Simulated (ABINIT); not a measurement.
CaGaSiH (P3m1), treated twice.

Symmetry: P3m1, No. 156, trigonal system. Conventional cell: a = 4.091 Å, b = 4.091 Å, c = 4.763 Å, α = 90.00°, β = 90.00°, γ = 120.00°. Nearest to Ca lie 3 H at 2.39 Å and 3 Si at 3.14 Å and 3 Ga at 3.17 Å. Nearest to Ga lie 1 H at 1.75 Å and 3 Si at 2.43 Å. Si has 3 Ga at 2.43 Å and 3 Ca at 3.14 Å nearest. H has 1 Ga at 1.75 Å and 3 Ca at 2.39 Å nearest. Farther neighbours are not listed.

```xyz
4
Lattice="4.0911 0.0000 0.0000 -2.0455 3.5430 0.0000 0.0000 0.0000 4.7628" Properties=species:S:1:pos:R:3 pbc="T T T"
Ca    0.0000    2.3620    0.0000
Ga    0.0000    0.0000    2.6519
Si    2.0455    1.1810    2.0656
H     0.0000    0.0000    4.4056
```

The cell and positions come from the Crystallography Open Database and are kept as given unless a step says otherwise.

The first (ABINIT, G0W0 on LDA, norm-conserving files, 3×3×2 mesh, 63 bands, screening to 106.1 eV, Godby-Needs plasmon pole) moved the gap on the mesh from 0.31 eV to 1.09 eV.

Q: What gap does the second give (ABINIT, evGW on LDA, norm-conserving files, 3×3×2 mesh, 63 bands, screening to 106.1 eV, Godby-Needs plasmon pole, carried to self-consistency)?

1.26 eV, that is +0.17 eV from the first. Updating W too weakens the screening and widens the gap further.

A denser mesh or path gives a starting gap of 0.11 eV: the GW mesh misses a band edge, so its gaps are not the fundamental one.

The 3×3×2 mesh is coarse for this cell, which bears on the long-range parts of exchange and screening.

Measured cost of this study's runs, whether or not they are used above (ABINIT, LDA, CaGaSiH, 4 atoms, cutoff 45 Ha), all on 4 MPI ranks of Arm Neoverse V2, shared host:

| run | k-mesh | bands | screening cutoff | frequencies | runs | wall time |
| --- | --- | --- | --- | --- | --- | --- |
| SCF | 6×6×4 | – | – | – | 1 | 41 s |
| states at fixed density | 3×3×2 | 69 | – | – | 1 | 20 s |
| screening | 3×3×2 | 63 | 3.9 Ha | plasmon pole | 1 | 11 s |
| G0W0 self-energy | 3×3×2 | 63 | 3.9 Ha | plasmon pole | 1 | 5.7 s |
| screening, one cycle | 3×3×2 | 63 | 3.9 Ha | plasmon pole | 4 | 7 to 7.2 s each |
| evGW self-energy, one cycle | 3×3×2 | 63 | 3.9 Ha | plasmon pole | 2 | 17 s each |

Each time is that of one step. Some steps read the files of earlier runs, which need not all be listed here.

[Paths, hosts, dates, memory and timing lines, banners, echoed tables and standing remarks are left out of the program output.]

[Logs are printed without paths, hosts, clocks, repeated set-up lines and the standing remarks that a program may print on its own settings, such as how far it seeks lower states.]

[Runs of the session that timed out or met a known fault of the program may be left out.]

[Hosts, paths, dates, database ids (printed as entryN), source tags and the programs' standing remarks are cut or masked in the printed files.]

[G0W0 gaps are taken among the corrected bands and points alone; a level outside them can change the order at an edge.]

[Where the unnamed code stands beside ABINIT at settings called matched, ABINIT's density can come from a denser mesh and the files from another edition; pairs whose starting gaps differed by over 0.03 eV were left out, so agreement reads better than it is.]
